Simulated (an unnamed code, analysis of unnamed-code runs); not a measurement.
# BPO4 (I-4), nudged elastic band: V_O hop (2.4 Å) (q = +1), part 3 of 4

Aim: the barrier of one jump in BPO4 (I-4) at charge +1: V_O hop (2.4 Å). The model is a cell of 48 host atoms with 1 O taken out; O is the atom that moves.

unnamed code; plane-wave PAW DFT, PBEsol; nudged elastic band between two relaxed defect structures at fixed charge in a uniform background.

So far: Starting point; Relaxation of the start point, charge +1; Relaxation of the end point, charge +1.

**4. Nudged elastic band, charge +1**

5 movable images are laid between the ends on a pair-potential path, which keeps atoms from colliding in the first guess. Each image feels the true force across the path and a spring force along it. The highest image is set to climb to the top of the path.

This step: plane-wave PAW DFT, PBEsol; nudged elastic band between two relaxed defect structures at fixed charge in a uniform background.

Contents of qp1_M1.neb/input.yaml:

```yaml
crystal:
  lattice:
    - [-4.37728491, 4.37728491, 6.66684129]
    - [4.37728491, -4.37728491, 6.66684129]
    - [4.37728491, 4.37728491, -6.66684129]
  atoms:
    - { symbol: B, position: [0.12846505, 0.37659442, 0.24589458] }
    - { symbol: P, position: [0.00289651, 0.00493672, 0.0044403] }
    - { symbol: O, position: [0.13646294, 0.19828172, 0.20172825] }
    - { symbol: O, position: [0.30753156, 0.00381745, 0.44244196] }
    - { symbol: O, position: [0.06863576, 0.36724194, 0.05650585] }
    - { symbol: B, position: [0.1170548, 0.37618839, 0.74542868] }
    - { symbol: P, position: [0.00028193, 0.00175719, 0.50110761] }
    - { symbol: O, position: [0.12898821, 0.19707434, 0.69765157] }
    - { symbol: O, position: [0.30965433, 0.00871308, 0.94500737] }
    - { symbol: O, position: [0.49283823, 0.42672188, 0.80352881] }
    - { symbol: O, position: [0.06109495, 0.36832718, 0.55577116] }
    - { symbol: B, position: [0.1246306, 0.87621295, 0.25103431] }
    - { symbol: P, position: [-0.00246261, 0.50029994, -0.00268006] }
    - { symbol: O, position: [0.12947515, 0.69280719, 0.19513242] }
    - { symbol: O, position: [0.31101965, 0.5111607, 0.43478229] }
    - { symbol: O, position: [0.49481879, 0.93221116, 0.30381957] }
    - { symbol: O, position: [0.06866927, 0.8728106, 0.06478098] }
    - { symbol: B, position: [0.12473228, 0.88079504, 0.75345435] }
    - { symbol: P, position: [0.00703542, 0.50444301, 0.5008446] }
    - { symbol: O, position: [0.13039688, 0.69717705, 0.70197793] }
    - { symbol: O, position: [0.29851657, 0.51132937, 0.93527974] }
    - { symbol: O, position: [0.49647873, 0.93297601, 0.80344107] }
    - { symbol: O, position: [0.07113104, 0.87281853, 0.5666067] }
    - { symbol: B, position: [0.65444763, 0.35348607, 0.22294801] }
    - { symbol: P, position: [0.49781197, -0.00644621, -0.00307761] }
    - { symbol: O, position: [0.63506048, 0.19215621, 0.19893402] }
    - { symbol: O, position: [0.80659721, 0.0029359, 0.44085357] }
    - { symbol: O, position: [1.00242276, 0.44155262, 0.30433973] }
    - { symbol: O, position: [0.53240274, 0.362526, 0.05598624] }
    - { symbol: B, position: [0.62630305, 0.37037112, 0.75522556] }
    - { symbol: P, position: [0.4996124, -0.00315416, 0.50160919] }
    - { symbol: O, position: [0.63353262, 0.1895387, 0.70231582] }
    - { symbol: O, position: [0.80939109, 0.01166905, 0.94426794] }
    - { symbol: O, position: [0.98599515, 0.43459231, 0.7949226] }
    - { symbol: O, position: [0.56307435, 0.36461109, 0.56318831] }
    - { symbol: B, position: [0.62583473, 0.87459056, 0.25487726] }
    - { symbol: P, position: [0.49003861, 0.50259931, -0.00228739] }
    - { symbol: O, position: [0.62991572, 0.68924755, 0.19940027] }
    - { symbol: O, position: [0.8030508, 0.5012524, 0.41707515] }
    - { symbol: O, position: [0.993812, 0.93482788, 0.30203516] }
    - { symbol: O, position: [0.56657984, 0.86651229, 0.06356599] }
    - { symbol: B, position: [0.6301821, 0.87788115, 0.75505656] }
    - { symbol: P, position: [0.50801389, 0.50360121, 0.51159363] }
    - { symbol: O, position: [0.64266115, 0.69713986, 0.71165526] }
    - { symbol: O, position: [0.8051424, 0.50278487, 0.94204517] }
    - { symbol: O, position: [0.99529777, 0.93878857, 0.80437345] }
    - { symbol: O, position: [0.56711082, 0.86355387, 0.56164411] }
total_charge: 1
basis:
  ecutwfc: 420
  xc_grid: 2
hamiltonian:
  xc: pbesol
kpoints:
  mp_grid: { grid: [1, 1, 1] }
magnetization:
  spin_polarized: true
  initial_magnetization: 1
  spin_locking: { lock_magnetization: hard }
scf:
  occupations: { method: fixed }
  max_iter: 80
output:
  forces: true
neb:
  images: 5
  f_tol: 0.05
  climbing: true
  initial_path: idpp
  max_iterations: 45
  order_check: false
  final_atoms:
    - { symbol: B, position: [0.11957592, 0.37269598, 0.24556234] }
    - { symbol: P, position: [-0.00148572, -0.00064644, 5.66e-05] }
[... 5 atom lines left out ...]
    - { symbol: O, position: [0.13688868, 0.19800927, 0.70526831] }
    - { symbol: O, position: [0.31104637, 0.01004559, 0.94235157] }
    - { symbol: O, position: [0.48930924, 0.42390657, 0.80164946] }
[... 10 atom lines left out ...]
    - { symbol: O, position: [0.3033684, 0.51443509, 0.94743376] }
[... 2 atom lines left out ...]
    - { symbol: B, position: [0.64694312, 0.36921373, 0.3026969] }
    - { symbol: P, position: [0.49767724, -0.00513345, -0.01085015] }
    - { symbol: O, position: [0.63776531, 0.19321474, 0.17166354] }
[... 2 atom lines left out ...]
    - { symbol: O, position: [0.49919102, 0.41591394, 0.30339959] }
[... 7 atom lines left out ...]
    - { symbol: P, position: [0.49684958, 0.50800917, 0.00616111] }
    - { symbol: O, position: [0.63590719, 0.69850815, 0.20056193] }
    - { symbol: O, position: [0.80826172, 0.50650728, 0.44453766] }
[... 3 atom lines left out ...]
    - { symbol: P, position: [0.49597943, 0.49644735, 0.50414748] }
[... 3 atom lines left out ...]
    - { symbol: O, position: [0.56559517, 0.86051457, 0.55319347] }
```

Run with:

```bash
$ dft run input.yaml --threads 4 --pin off --max-ram 7536MiB --backend cpu --events-out ev --progress --plain --runs-dir out
```

Numbers of over 12 decimals in the logs are rounded to 6 here.

What it wrote:

```text
[...]
Warning: neb: disabling space-group detection — the band's intermediate images generally break the endpoint symmetry, so no spatial operation reduces the k-mesh or symmetrises the density, except that a semilocal band can use its path's symmetry ahead of [...]
[...]
parallel-image band execution: 4 concurrent image workers
NEB image 0
Crystal: 47 atoms, lattice volume = 510.963 Å³
Basis set: ecut = 420 eV, 9987 PW (Γ), exchange–correlation on 128×128×128 points (8 copies of the dense FFT grid, shifted against one another)
Bands: 172, of which v1, the nominal top of the filled ones, is band 125 counted from 1 (124 counted from 0)
Symmetry: 1 space group operations
k-points: 1
[...]
Starting moments: Σ|m| = 1 μB on 47 of 47 sites
[...]
SCF iter   1: F=—  HF=-24582.278395 eV  |F-HF|=—  |Δ(HF+E_count)|=         —  Δρ=6.45e-2 (↑6.30e-2 ↓6.45e-2)  dr2=6.73e1  dr2_m=2.73e-1  M=1.000 μB ∫|m|=1.031 μB  β_m=0.30  ethr=3.10e-3  ⟨swp⟩=6.0  Hψ=1164  notcnv=0  defer=90
[...]
SCF iter  11: F=-24562.724767 eV  HF=-24562.724767 eV  |F-HF|=1.53e-8  |Δ(HF+E_count)|=   2.41e-7  Δρ=2.31e-6 (↑2.11e-6 ↓2.31e-6)  dr2=8.01e-8  dr2_m=4.00e-10  M=1.000 μB ∫|m|=1.040 μB  ethr=4.02e-11  ⟨swp⟩=5.0  Hψ=1048  notcnv=0
SCF 1 converged in 11 iterations: F = -24562.724767 eV  dr2 = 8.01e-8
[...]
NSCF: frozen V_eff on 1 k-points
NEB image 6
SCF iter   1: F=—  HF=-24582.277846 eV  |F-HF|=—  |Δ(HF+E_count)|=         —  Δρ=6.45e-2 (↑6.30e-2 ↓6.45e-2)  dr2=6.73e1  dr2_m=2.74e-1  M=1.000 μB ∫|m|=1.030 μB  β_m=0.30  ethr=3.10e-3  ⟨swp⟩=6.0  Hψ=1162  notcnv=0  defer=90
[...]
SCF iter  11: F=-24562.724670 eV  HF=-24562.724670 eV  |F-HF|=1.02e-8  |Δ(HF+E_count)|=   2.23e-7  Δρ=2.28e-6 (↑2.07e-6 ↓2.28e-6)  dr2=7.84e-8  dr2_m=3.88e-10  M=1.000 μB ∫|m|=1.040 μB  ethr=4.02e-11  ⟨swp⟩=5.0  Hψ=1048  notcnv=0
SCF 2 converged in 11 iterations: F = -24562.724670 eV  dr2 = 7.84e-8
[...]
NEB end point (image 0): max|allowed force component| = 4.859e-3 eV/Å (the criterion of neb.relax_end_points is 1.000e-2)
NEB end point (image 6): max|allowed force component| = 1.610e-2 eV/Å (the criterion of neb.relax_end_points is 1.000e-2)
NEB image 1
[...]
SCF iter   1: F=—  HF=-24581.810116 eV  |F-HF|=—  |Δ(HF+E_count)|=         —  Δρ=6.46e-2 (↑6.32e-2 ↓6.46e-2)  dr2=6.80e1  dr2_m=2.71e-1  M=1.000 μB ∫|m|=1.030 μB  β_m=0.30  ethr=3.10e-3  ⟨swp⟩=6.0  Hψ=1172  notcnv=0  defer=90
[...]
SCF iter  11: F=-24561.998575 eV  HF=-24561.998575 eV  |F-HF|=1.72e-8  |Δ(HF+E_count)|=   1.96e-7  Δρ=2.32e-6 (↑2.12e-6 ↓2.32e-6)  dr2=8.01e-8  dr2_m=3.26e-10  M=1.000 μB ∫|m|=1.041 μB  ethr=4.02e-11  ⟨swp⟩=5.0  Hψ=1047  notcnv=0
SCF 3 converged in 11 iterations: F = -24561.998575 eV  dr2 = 8.01e-8
NEB image 2
SCF iter   1: F=—  HF=-24580.809602 eV  |F-HF|=—  |Δ(HF+E_count)|=         —  Δρ=6.48e-2 (↑6.33e-2 ↓6.48e-2)  dr2=6.90e1  dr2_m=2.61e-1  M=1.000 μB ∫|m|=1.028 μB  β_m=0.30  ethr=3.10e-3  ⟨swp⟩=6.0  Hψ=1172  notcnv=0  defer=90
[...]
SCF iter  11: F=-24560.664417 eV  HF=-24560.664417 eV  |F-HF|=1.30e-7  |Δ(HF+E_count)|=   6.35e-7  Δρ=1.82e-6 (↑1.82e-6 ↓1.75e-6)  dr2=6.01e-8  dr2_m=3.11e-10  M=1.000 μB ∫|m|=1.048 μB  ethr=4.02e-11  ⟨swp⟩=4.0  Hψ=1245  notcnv=0
SCF 4 converged in 11 iterations: F = -24560.664417 eV  dr2 = 6.01e-8
NEB image 3
SCF iter   1: F=—  HF=-24579.911931 eV  |F-HF|=—  |Δ(HF+E_count)|=         —  Δρ=6.48e-2 (↑6.30e-2 ↓6.48e-2)  dr2=6.93e1  dr2_m=1.90e-1  M=1.000 μB ∫|m|=1.026 μB  β_m=0.30  ethr=3.10e-3  ⟨swp⟩=5.0  Hψ=1170  notcnv=0  defer=90
[...]
SCF iter  12: F=-24559.671928 eV  HF=-24559.671928 eV  |F-HF|=1.81e-8  |Δ(HF+E_count)|=   2.71e-7  Δρ=1.64e-6 (↑1.62e-6 ↓1.64e-6)  dr2=4.93e-8  dr2_m=4.74e-10  M=1.000 μB ∫|m|=1.112 μB  ethr=4.02e-11  ⟨swp⟩=5.0  Hψ=1001  notcnv=0
SCF 5 converged in 12 iterations: F = -24559.671928 eV  dr2 = 4.93e-8
NEB image 4
SCF iter   1: F=—  HF=-24580.006768 eV  |F-HF|=—  |Δ(HF+E_count)|=         —  Δρ=6.47e-2 (↑6.28e-2 ↓6.47e-2)  dr2=6.87e1  dr2_m=1.94e-1  M=1.000 μB ∫|m|=1.025 μB  β_m=0.30  ethr=3.10e-3  ⟨swp⟩=5.0  Hψ=1170  notcnv=0  defer=90
[...]
SCF iter  12: F=-24559.969540 eV  HF=-24559.969540 eV  |F-HF|=5.06e-9  |Δ(HF+E_count)|=   2.42e-7  Δρ=1.39e-6 (↑1.36e-6 ↓1.39e-6)  dr2=3.53e-8  dr2_m=1.80e-10  M=1.000 μB ∫|m|=1.095 μB  ethr=4.02e-11  ⟨swp⟩=5.0  Hψ=980  notcnv=0
SCF 6 converged in 12 iterations: F = -24559.969540 eV  dr2 = 3.53e-8
NEB image 5
SCF iter   1: F=—  HF=-24581.251630 eV  |F-HF|=—  |Δ(HF+E_count)|=         —  Δρ=6.45e-2 (↑6.30e-2 ↓6.45e-2)  dr2=6.78e1  dr2_m=2.66e-1  M=1.000 μB ∫|m|=1.028 μB  β_m=0.30  ethr=3.10e-3  ⟨swp⟩=6.0  Hψ=1170  notcnv=0  defer=90
[...]
SCF iter  11: F=-24561.540610 eV  HF=-24561.540609 eV  |F-HF|=8.55e-8  |Δ(HF+E_count)|=   3.53e-7  Δρ=1.50e-6 (↑1.50e-6 ↓1.46e-6)  dr2=4.38e-8  dr2_m=1.69e-10  M=1.000 μB ∫|m|=1.044 μB  ethr=4.02e-11  ⟨swp⟩=4.0  Hψ=1255  notcnv=0
SCF 7 converged in 11 iterations: F = -24561.540610 eV  dr2 = 4.38e-8
NEB iter   1: max|band force component| = 5.279e0 eV/Å  barrier→ = 3.0528 eV  barrier← = 3.0527 eV  Δτ_max = 0.1242 Å  (79 SCF iters)
  M     (μB):  +1.0000  +1.0000  +1.0000  +1.0000  +1.0000  +1.0000  +1.0000
  M_abs (μB):   1.0472   1.0479   1.0550   1.1210   1.1038   1.0504   1.0471
NEB image 1
[...]
Starting moments: Σ|m| = 1 μB on 47 of 47 sites; this step starts from the density that it was given
[...]
SCF iter   9: F=-24562.379069 eV  HF=-24562.379069 eV  |F-HF|=4.66e-9  |Δ(HF+E_count)|=   5.31e-8  Δρ=1.10e-6 (↑1.06e-6 ↓1.10e-6)  dr2=1.89e-8  dr2_m=1.32e-10  M=1.000 μB ∫|m|=1.041 μB  ethr=3.75e-11  ⟨swp⟩=3.0  Hψ=1128  notcnv=0
SCF 8 converged in 9 iterations: F = -24562.379069 eV  dr2 = 1.89e-8
NEB image 2
[...]
SCF iter   9: F=-24561.552594 eV  HF=-24561.552594 eV  |F-HF|=1.00e-8  |Δ(HF+E_count)|=   1.29e-7  Δρ=1.58e-6 (↑1.55e-6 ↓1.58e-6)  dr2=3.89e-8  dr2_m=2.99e-10  M=1.000 μB ∫|m|=1.045 μB  ethr=4.02e-11  ⟨swp⟩=5.0  Hψ=999  notcnv=0
SCF 9 converged in 9 iterations: F = -24561.552594 eV  dr2 = 3.89e-8
NEB image 3
[...]
SCF iter  10: F=-24560.389797 eV  HF=-24560.389797 eV  |F-HF|=7.28e-11  |Δ(HF+E_count)|=   7.71e-8  Δρ=7.76e-7 (↑7.56e-7 ↓7.76e-7)  dr2=9.70e-9  dr2_m=9.78e-11  M=1.000 μB ∫|m|=1.086 μB  ethr=1.60e-11  ⟨swp⟩=2.0  Hψ=990  notcnv=0
SCF 10 converged in 10 iterations: F = -24560.389797 eV  dr2 = 9.70e-9
NEB image 4
[...]
M     (μB):  +1.0000  +1.0000  +1.0000  +1.0000  +1.0000  +1.0000  +1.0000
  M_abs (μB):   1.0472   1.0476   1.0481   1.0514   1.1073   1.0486   1.0471
NEB image 0, for a test of the images' electronic states
iteration 11: the least curvature of the free energy that was read at this close is 0.852 (0.852 in the run's own bands): not negative
NEB image 4, for a test of the images' electronic states
[...]
NEB image 6, for a test of the images' electronic states
[...]
NEB image 0, for a test of the images' electronic states
[...]
SCF iter  10: F=-24562.724767 eV  HF=-24562.724767 eV  |F-HF|=2.09e-9  |Δ(HF+E_count)|=   1.11e-7  Δρ=8.51e-7 (↑8.15e-7 ↓8.51e-7)  dr2=1.23e-8  dr2_m=3.90e-11  M=1.000 μB ∫|m|=1.040 μB  ethr=2.42e-11  ⟨swp⟩=2.0  Hψ=1104  notcnv=0
SCF 63 converged in 10 iterations: F = -24562.724767 eV  dr2 = 1.23e-8
NEB image 4, for a test of the images' electronic states
[...]
SCF iter  11: F=-24560.485528 eV  HF=-24560.485528 eV  |F-HF|=6.36e-9  |Δ(HF+E_count)|=   7.44e-8  Δρ=5.07e-7 (↑5.07e-7 ↓4.43e-7)  dr2=4.39e-9  dr2_m=2.63e-10  M=1.000 μB ∫|m|=1.097 μB  ethr=2.48e-11  ⟨swp⟩=3.0  Hψ=1024  notcnv=0
SCF 64 converged in 11 iterations: F = -24560.485528 eV  dr2 = 4.39e-9
NEB image 4, for a test of the images' electronic states
[...]
SCF iter  11: F=-24560.485528 eV  HF=-24560.485528 eV  |F-HF|=2.74e-9  |Δ(HF+E_count)|=   1.45e-7  Δρ=8.13e-7 (↑7.74e-7 ↓8.13e-7)  dr2=9.93e-9  dr2_m=3.55e-10  M=1.000 μB ∫|m|=1.097 μB  ethr=2.79e-11  ⟨swp⟩=2.0  Hψ=1086  notcnv=0
SCF 65 converged in 11 iterations: F = -24560.485528 eV  dr2 = 9.93e-9
NEB image 6, for a test of the images' electronic states
[...]
SCF iter  10: F=-24562.724670 eV  HF=-24562.724670 eV  |F-HF|=4.74e-9  |Δ(HF+E_count)|=   2.75e-7  Δρ=1.49e-6 (↑1.41e-6 ↓1.49e-6)  dr2=3.50e-8  dr2_m=3.21e-10  M=1.000 μB ∫|m|=1.040 μB  ethr=4.02e-11  ⟨swp⟩=5.0  Hψ=1001  notcnv=0
SCF 66 converged in 10 iterations: F = -24562.724670 eV  dr2 = 3.50e-8
SCF converged after 7 iterations
[...]
Magnetization: 1.0000 μB (125.0000 up, 124.0000 down)
Absolute magnetization: 1.1073 μB (∫|ρ↑−ρ↓|, with the PAW one-centre terms)
[...]
Per-site moments (μB) at R_I (Å): [(-0.000240071, 0.597462), (1.5964457411925883e-5, 0.632298), (-6.929621512435664e-5, 0.599484), [... 44 left out ...]
Free energy (F): -24560.485528 eV
[...]
Internal energy: -24560.485528 eV  (E = F + TS)
E sigma→0 (E₀):  -24560.485528 eV
Fermi energy:    4.392107 (↑ 4.392107, ↓ 2.661026) eV
[...]
--- Forces (eV/Å), atoms counted from 1 ---
  atom   1  B      0.00039158     0.00383720     0.00071761
  atom   2  P     -0.00073092     0.00150675     0.00683318
  [... 6 atoms left out ...]
  atom   9  O     -0.01085953     0.00294577     0.00357288
  [... 11 atoms left out ...]
  atom  21  O      0.00713135     0.00466358    -0.00238821
  [... 2 atoms left out ...]
  atom  24  B     -0.00604788    -0.01452991     0.01417647
  atom  25  P      0.01174666    -0.02176071     0.00650169
  atom  26  O     -0.00159871     0.00916153     0.01140842
  [... 2 atoms left out ...]
  atom  29  O      0.00092642     0.00426988    -0.00509227
  [... 7 atoms left out ...]
  atom  37  P     -0.01357948    -0.01997884     0.00427425
  atom  38  O      0.00286564     0.01404391     0.00769504
  atom  39  O     -0.01108739     0.00882730    -0.01225441
  [... 3 atoms left out ...]
  atom  43  P     -0.00297159     0.00028184     0.01213729
  [... 4 atoms left out ...]
  max |Σ_I F_I| component: 3.02e-5 eV/Å
--- Band table (eV) ---
[...]
this run last wrote the band of iteration 12 to <dir>
--- NEB band (7 images, 12 band iterations, 540 SCF iterations, 42 more in tests of the images' electronic states and relaxations of end points) ---
  forward barrier  = 2.239239 eV
  backward barrier = 2.239142 eV
  climbing image's point = of an order that was not read
  energies are F+E_penalty+E_count in eV, relative to image 0
  image     s (Å)  Δ vs image 0  max|band force component| (eV/Å)     M (μB)  M_abs (μB)
      0    0.0000      0.000000                                 —    +1.0000      1.0472
      1    0.5486      0.051981                          2.282e-2    +1.0000      1.0476
      2    1.0973      0.192714                          4.643e-2    +1.0000      1.0481
      3    1.6459      0.750454                          2.728e-2    +1.0000      1.0514
  *   4    2.1945      2.239239                          2.907e-2    +1.0000      1.1073
      5    2.9152      0.266111                          2.289e-2    +1.0000      1.0486
      6    3.6360      0.000097                                 —    +1.0000      1.0471
  climbing-image geometry (image 4):
  cell:  # Å, volume = 510.9633 Å³
    - [-4.37728491, 4.37728491, 6.66684129]
    - [4.37728491, -4.37728491, 6.66684129]
    - [4.37728491, 4.37728491, -6.66684129]
  atoms:
    - { symbol: B, position: [0.119207, 0.372896, 0.230318] }
    - { symbol: P, position: [0.005990, 0.001378, -0.001645] }
    - { symbol: O, position: [0.135045, 0.197444, 0.191954] }
    - { symbol: O, position: [0.307083, 0.000363, 0.440622] }
    - { symbol: O, position: [0.042701, 0.358959, 0.035122] }
    - { symbol: B, position: [0.116178, 0.377525, 0.751046] }
    - { symbol: P, position: [0.003311, 0.003718, 0.503847] }
    - { symbol: O, position: [0.130094, 0.199215, 0.704919] }
    - { symbol: O, position: [0.319359, 0.010126, 0.944975] }
    - { symbol: O, position: [0.497074, 0.403358, 0.838685] }
    - { symbol: O, position: [0.078691, 0.371533, 0.568813] }
    - { symbol: B, position: [0.122722, 0.876082, 0.249141] }
    - { symbol: P, position: [-0.017215, 0.499176, -0.014168] }
    - { symbol: O, position: [0.118168, 0.689346, 0.186648] }
    - { symbol: O, position: [0.301599, 0.511392, 0.402175] }
    - { symbol: O, position: [0.495243, 0.940689, 0.303203] }
    - { symbol: O, position: [0.072054, 0.873539, 0.065337] }
    - { symbol: B, position: [0.135066, 0.879397, 0.752919] }
    - { symbol: P, position: [0.018347, 0.502888, 0.507000] }
    - { symbol: O, position: [0.145569, 0.696745, 0.702011] }
    - { symbol: O, position: [0.292486, 0.516862, 0.953487] }
    - { symbol: O, position: [0.501694, 0.923793, 0.798842] }
    - { symbol: O, position: [0.077403, 0.872980, 0.565352] }
    - { symbol: B, position: [0.652902, 0.369499, 0.281566] }
    - { symbol: P, position: [0.507428, -0.007376, -0.002750] }
    - { symbol: O, position: [0.650467, 0.188896, 0.191488] }
    - { symbol: O, position: [0.809741, 0.004338, 0.444744] }
    - { symbol: O, position: [1.003337, 0.437730, 0.304445] }
    - { symbol: O, position: [0.501768, 0.430197, 0.228343] }
    - { symbol: B, position: [0.615899, 0.369894, 0.765262] }
    - { symbol: P, position: [0.499072, -0.002223, 0.498568] }
    - { symbol: O, position: [0.634116, 0.189686, 0.699809] }
    - { symbol: O, position: [0.810627, 0.002181, 0.931970] }
    - { symbol: O, position: [0.974234, 0.432542, 0.783954] }
    - { symbol: O, position: [0.521802, 0.370794, 0.568149] }
    - { symbol: B, position: [0.627822, 0.878787, 0.258494] }
    - { symbol: P, position: [0.487957, 0.506402, 0.034508] }
    - { symbol: O, position: [0.629602, 0.695508, 0.213225] }
    - { symbol: O, position: [0.819775, 0.503743, 0.440184] }
    - { symbol: O, position: [0.995592, 0.941354, 0.304937] }
    - { symbol: O, position: [0.573675, 0.866119, 0.066498] }
    - { symbol: B, position: [0.631345, 0.870942, 0.743548] }
    - { symbol: P, position: [0.495649, 0.496118, 0.497185] }
    - { symbol: O, position: [0.638678, 0.684897, 0.686849] }
    - { symbol: O, position: [0.791522, 0.507999, 0.933537] }
    - { symbol: O, position: [1.003614, 0.932816, 0.801299] }
    - { symbol: O, position: [0.567268, 0.862713, 0.553996] }
```

It took 6.5 min on 4 threads of Arm Neoverse V2, shared host; peak memory 2.6 GiB; 17 min of CPU time.

The column dr2 measures how far the density is from self-consistency, as an energy; F and HF (Harris–Foulkes) agree once it is small.

The path, image by image:

```tsv
image	path (Å)	energy (eV)	O29: x, y, z (Å)
0	0.000	0.0000	-0.499, 0.989, 5.593
1	0.549	0.0520	-0.273, 0.996, 5.409
2	1.097	0.1927	0.011, 1.026, 5.249
3	1.646	0.7505	0.393, 1.112, 5.054
4	2.195	2.2392	0.686, 1.313, 4.691
5	2.915	0.2661	0.922, 1.666, 4.220
6	3.636	0.0001	0.964, 1.693, 4.078
```

Read from the output:

| Item | Value |
| --- | --- |
| free energy | -24560.4855 eV |
| total moment | 1 μB |
| integral of the absolute spin density | 1.107 μB |
| spin contamination | 0.005108 |
| barrier forward | 2.239 eV |
| barrier backward | 2.239 eV |
| end less start | 9.73e-5 eV |
| hop length | 2.220 Å |

(Part 3 of 4 ends here.)

[Logs are printed without paths, hosts, clocks, repeated set-up lines and the standing remarks that a program may print on its own settings, such as how far it seeks lower states.]

[Hosts, paths, dates, database ids (printed as entryN), source tags and the programs' standing remarks are cut or masked in the printed files.]
